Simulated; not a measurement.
# S_i (8-fold void) (−1) in a 54-atom cell of MgS (Fm-3m), part 2 of 2

One charge state (−1) of a self-interstitial in MgS (Fm-3m), run in a cell of 54 host atoms with 1 S put in.

Plane-wave PAW DFT, PBEsol; relaxation and single points of a defect supercell at fixed charge in a uniform background.

So far: The starting structure; Relaxing the atoms, PBEsol.

## Step 3: Single point

Level of this step: plane-wave PAW DFT, PBEsol; single point of a charged defect supercell on the structure relaxed with PBEsol.

The relaxed structure is kept and the sampling changed to a 2×2×2 shifted mesh. This run also reports how far each state near the gap is spread, and the spin density at the nuclei.

The sampling is now a 2×2×2 shifted mesh.

qm1_M1.point/input.yaml

```yaml
crystal:
  checkpoint: "../qm1_M1.relax.run"
  host: checkpoint
total_charge: -1
basis:
  ecutwfc: 420
  xc_grid: 2
hamiltonian:
  xc: pbesol
kpoints:
  mp_grid: { grid: [2, 2, 2], shift: [0.5, 0.5, 0.5] }
magnetization:
  spin_polarized: true
  initial_magnetization: 1
  spin_locking: { lock_magnetization: hard }
scf:
  occupations: { method: fermi_dirac, width: 0.01 }
  max_iter: 60
output:
  forces: true
  eigenvalues: true
  charged_corrections:
    epsilon: 5.53
    static_epsilon: 14.81
    defect_position: [0.25, 0.25, 0.916667]
  eigenstates: { localisation: true }
  populations: true
  efg: {}
checkpoint:
  read: "../qm1_M1.relax.run"
  write: "../qm1_M1.point.run"
  compress: false
  write_wavefunctions: false
  write_every: 100000
```

The run is started by

```sh
dft run input.yaml --threads 4 --pin off --max-ram 7536MiB --backend cpu --events-out ev --progress --plain --runs-dir out
```

Numbers of over 12 decimals in the logs are rounded to 6 here.

The log of the run:

```text
[...]
crystal.checkpoint: the structure is that of <dir>, a `relax` run, at its step 13: its result, under pbesol at a charge of -1 e; 55 atoms read, 0 with a starting moment; crystal.structure_sha256 for this input is
[...]
Crystal: 55 atoms, lattice volume = 939.229 Å³
Basis set: ecut = 420 eV, 18197 PW (Γ), exchange–correlation on 150×150×150 points (8 copies of the dense FFT grid, shifted against one another)
Bands: 275, of which v1, the nominal top of the filled ones, is band 220 counted from 1 (219 counted from 0)
Symmetry: 1 space group operations
[...]
k-points: 4 of 8 (time reversal used)
[...]
Stability of the state it starts from, as read at its close in the collinear treatment: not read negative (Ritz values of 1 − χ₀K, real part plus size of imaginary part, from 1.1 to 1.2, by its mixing steps under no symmetry); [...]
Starting moments: Σ|m| = 1 μB on 55 of 55 sites; this step starts from the density that it was given
[...]
SCF iter   9: F=-76469.977162 eV  HF=-76469.977162 eV  |F-HF|=2.10e-9  |Δ(HF+E_count)|=   1.43e-8  Δρ=2.95e-7 (↑2.95e-7 ↓2.43e-7)  dr2=4.57e-9  dr2_m=5.35e-11  M=1.000 μB ∫|m|=1.033 μB  ethr=2.28e-11  ⟨swp⟩=2.0  Hψ=5699  notcnv=0
SCF 1 converged in 9 iterations: F = -76469.977162 eV  dr2 = 4.57e-9
[...]
SCF converged after 9 iterations
[...]
Magnetization: 1.0000 μB (220.0000 up, 219.0000 down)
Absolute magnetization: 1.0321 μB (∫|ρ↑−ρ↓|, with the PAW one-centre terms)
[...]
Per-site moments (μB) at R_I (Å): [(0.00420119, 1.024913), (0.010402, 1.015254), (0.00384804, 1.015254), [... 52 left out ...]
Free energy (F): -76469.977162 eV
[...]
Internal energy: -76469.972464 eV  (E = F + TS)
E sigma→0 (E₀):  -76469.974813 eV
Entropy (-TS):   -0.004698 eV (-0.085 meV/atom)
Fermi energy:    9.794302 (↑ 9.798442, ↓ 8.761807) eV
[...]
--- Forces (eV/Å), atoms counted from 1 ---
  atom   1  Mg    -0.00094986     0.03833695    -0.03628229
  atom   2  S      0.04588110    -0.03374778     0.09535369
  [... 3 atoms left out ...]
  atom   6  S      0.07666588     0.07750021     0.08167541
  atom   7  Mg     0.02016429    -0.06901074    -0.07056948
  [... 4 atoms left out ...]
  atom  12  S      0.04965248     0.08956225    -0.03547125
  [... 6 atoms left out ...]
  atom  19  Mg    -0.04442127     0.00140074    -0.06003074
  [... 4 atoms left out ...]
  atom  24  S      0.56504562    -0.15278662    -0.15344490
  atom  25  Mg     0.08479531     0.03703472     0.03645860
  [... 3 atoms left out ...]
  atom  29  Mg    -0.04904019    -0.05922312     0.00480348
  atom  30  S     -0.01120850     0.00522101     0.01647993
  [... 24 atoms left out ...]
  atom  55  S     -0.58450850     0.16180925     0.15669652
  max |Σ_I F_I| component: 1.27e-6 eV/Å
--- PAW observables at the nuclei: V_zz in 10²¹ V/m², potentials from the cell's mean, atoms counted from 1 ---
  [... 2 lines on atoms farther from the defect left out ...]
  atom   2  S  V_zz =    -4.857256   η = 0.1272   by run symmetry: allowed
            electrostatic potential = -1633.994762 V   contact ρ = 19697.362257 e/Å³   contact ρ_s (e/Å³): all electrons +0.197367, valence +0.198145
  [... 6 lines on atoms farther from the defect left out ...]
  atom   6  S  V_zz =    -4.478459   η = 0.1157   by run symmetry: allowed
[...]
atom   7  Mg V_zz =    +0.132704   η = 0.5523   by run symmetry: allowed
[...]
atom  12  S  V_zz =    -4.861638   η = 0.1283   by run symmetry: allowed
[...]
atom  19  Mg V_zz =    -1.912895   η = 0.0180   by run symmetry: allowed
[...]
atom  24  S  V_zz =   +14.121197   η = 0.0589   by run symmetry: allowed
[...]
atom  25  Mg V_zz =    -2.345492   η = 0.0386   by run symmetry: allowed
[...]
atom  29  Mg V_zz =    -1.917373   η = 0.0181   by run symmetry: allowed
[...]
atom  30  S  V_zz =    +0.876618   η = 0.5617   by run symmetry: allowed
[...]
atom  55  S  V_zz =   +14.248025   η = 0.0600   by run symmetry: allowed
[...]
--- Charged-cell corrections in eV (Makov–Payne, q = -1.000 e, ε = 5.530 of the electrons, 14.810 with the ions) ---
[...]
E_corr1          = +0.383983  (monopole, q²α_M/2εL)
  F Makov-Payne    = n/a  (the rows are of the electrons' constant alone; dft place-levels tells what screens the charge)
[...]
--- Band table (eV; the first three rows and the last of 8) ---
[...]
[... further k-points left out ...]
--- Löwdin populations: 55 sites ---
  site symbol       q [e]    m [muB]
     0     Mg      8.5729     0.0095
     1      S      7.2728     0.0081
  [... 3 atoms left out ...]
     5      S      7.2828     0.0040
     6     Mg      8.5747     0.0122
  [... 4 atoms left out ...]
    11      S      7.2726     0.0081
  [... 6 atoms left out ...]
    18     Mg      8.5705     0.0116
  [... 4 atoms left out ...]
    23      S      6.8282     0.2578
    24     Mg      8.5672     0.0050
  [... 3 atoms left out ...]
    28     Mg      8.5705     0.0116
    29      S      7.2843    -0.0003
  [... 24 atoms left out ...]
    54      S      6.8258     0.2578
  spilling = 0.010248 (of n_electrons = 439.000000)
```

Run time: 3.1 min. Hardware: 4 threads of Arm Neoverse V1, shared host; peak memory 5 GiB.

Under PBEsol at a 2×2×2 shifted mesh the largest force component on this structure is 0.58 eV/Å, so it isn't at rest in these settings.

From eigenstates.tsv, first k-point; energies on the run's zero. The participation number counts the atoms that a state is spread over, of 55; bands count from 0.

```tsv
spin	band	energy (eV)	occupation	participation	largest share on	share
down	213	6.331	1.00	32.6	S42	0.05
down	214	6.413	1.00	31.5	S18	0.04
down	215	6.584	1.00	29.2	S2	0.06
down	216	6.800	1.00	11.2	S24	0.16
down	217	6.832	1.00	9.5	S55	0.24
down	218	7.069	1.00	6.7	S6	0.21
down	219	9.966	0.00	10.9	S55	0.20
down	220	10.265	0.00	32.6	Mg33	0.07
down	221	10.275	0.00	34.1	Mg31	0.05
down	222	10.306	0.00	42.0	Mg43	0.06
down	223	10.624	0.00	40.9	Mg15	0.07
up	214	6.401	1.00	31.5	S34	0.04
up	215	6.569	1.00	30.2	S2	0.06
up	216	6.749	1.00	9.9	S24	0.22
up	217	6.781	1.00	13.0	S55	0.15
up	218	7.009	1.00	6.7	S6	0.22
up	219	9.656	1.00	7.4	S55	0.25
up	220	10.238	0.00	34.8	Mg33	0.07
up	221	10.257	0.00	34.2	Mg27	0.05
up	222	10.266	0.00	47.3	Mg43	0.04
up	223	10.582	0.00	41.3	Mg15	0.07
up	224	10.636	0.00	38.0	Mg5	0.05
```

Löwdin populations of the atoms near the centre, and their excess over far atoms of the same element, which can also hold differences between inequivalent host sites (the log counts sites from 0):

```tsv
atom	distance from the centre (Å)	electrons	excess
S55	1.09	6.826	-0.458
Mg7	2.18	8.575	0.001
Mg29	2.33	8.570	-0.003
Mg19	2.33	8.570	-0.003
S12	2.39	7.273	-0.012
S2	2.39	7.273	-0.011
S6	2.39	7.283	-0.001
Mg25	2.42	8.567	-0.006
```

The largest moments in the atoms' spheres: S24 0.15, S55 0.15, S12 0.01, S2 0.01, S54 0.01, S40 0.01 μB.

Contact couplings A = (2/3) μ0 ge μB gN μN ρs / (2S h), for each element's most abundant magnetic isotope:

```tsv
atom	isotope	distance from the centre (Å)	contact spin density (e/Å³)	A (MHz)
S24	33S	3.30	0.864	44.0
S55	33S	1.09	0.823	41.9
Mg15	25Mg	6.74	0.270	-11.0
S12	33S	2.39	0.200	10.2
S2	33S	2.39	0.197	10.0
Mg39	25Mg	6.68	0.243	-9.9
Mg53	25Mg	6.68	0.243	-9.9
Mg27	25Mg	5.63	0.240	-9.8
Mg31	25Mg	5.63	0.240	-9.7
S54	33S	5.53	0.190	9.7
```

From the caveats of place-levels on the PBEsol run of this state at a 2×2×2 shifted mesh, each cut to its opening words:

- charge −1 (1 μB): it parts from the run at its places by a charge that spreads by about 2.8 Å along one vector (1.6 Å or more is wide), by its potential at epsilon 5.53, taken [...]
- charge −1 (1 μB): a band-filling correction moves a carrier to the host's band edge, which changes its energy by -0.432 eV
- charge −1 (1 μB): its alignment with the host at atomic sites is doubtful: a part of the defect, S at [0.6175, 0.1222, 0.7892], stands 3.30 Å off the defect's place or the [...]
- charge −1 (1 μB): its alignment with the host at atomic sites is doubtful: the mean over the far sites moves by +0.1470 eV from their farther parts to their nearer, more than [...]
- charge −1 (1 μB): its displacements don't fall off away from the defect: farther atoms stand 0.056 Å off the host's places

## Step 4: Outcome

```
charge                                                                 : −1
total moment                                                           : 1.00 μB, locked in the input
energy gained in the first finished relaxation of this state as set up : 6.34 eV, from the start as set up
largest displacement from the places given at the start                : 1.09 Å
neighbours of S55                                                      : S 2.22, Mg 2.30, Mg 2.35, Mg 2.35, S 2.94, S 2.94 Å
states at the filling edge                                             : filled in part
```

What this shows: At charge −1 the cell relaxes by 6.34 eV from its start (a figure that depends in part on that start) in its first finished relaxation; after the last one (PBEsol) atoms stand up to 1.09 Å from the places given at the start. place-levels (PBEsol) holds charge −1 at 1 μB, and puts (0/−1) at 3.14 eV (with band filling) and (−1/−2) at 3.66 eV (with band filling) above the valence top, with a gap of 2.73 eV. The energy fell by 6.345 eV from the randomly displaced start; against the sites as typed, S55 ends farthest off, by 1.09 Å, once the mean shift is taken out. S55 ends 1.09 Å from where it was put, so the defect's name tells the start alone. Against a neutral run at the same places, place-levels reads the difference in charge as wide (2.83 Å where it is widest against the cell, wide from 1.55 Å); the carrier so read can be that of either run. Under PBEsol at a 2×2×2 shifted mesh, some levels at the filling edge are filled in part, under a smearing of 0.01 eV. Under PBEsol at a 2×2×2 shifted mesh, the place-levels run that reads this state adds a band-filling term of -0.43 eV, which it does where it finds carriers beyond a band edge of the host. Under PBEsol the spin or a carrier reads as spread out; as far as it is, those hyperfine couplings shrink as the cell grows and aren't those of a centre alone. Limits: PBEsol makes the gap too small and tends to spread out bound carriers; force components of up to 0.58 eV/Å remain in a run at the final settings.

[Logs are printed without paths, hosts, clocks, repeated set-up lines and the standing remarks that a program may print on its own settings, such as how far it seeks lower states.]

[Hosts, paths, dates, database ids (printed as entryN), source tags and the programs' standing remarks are cut or masked in the printed files.]

[A defect's name tells the site on which it was built; relaxed atoms can leave that site.]

[For some hosts the program warned that the k-mesh of the response run may be too coarse for force constants and the static dielectric constant; such warnings are not shown here.]
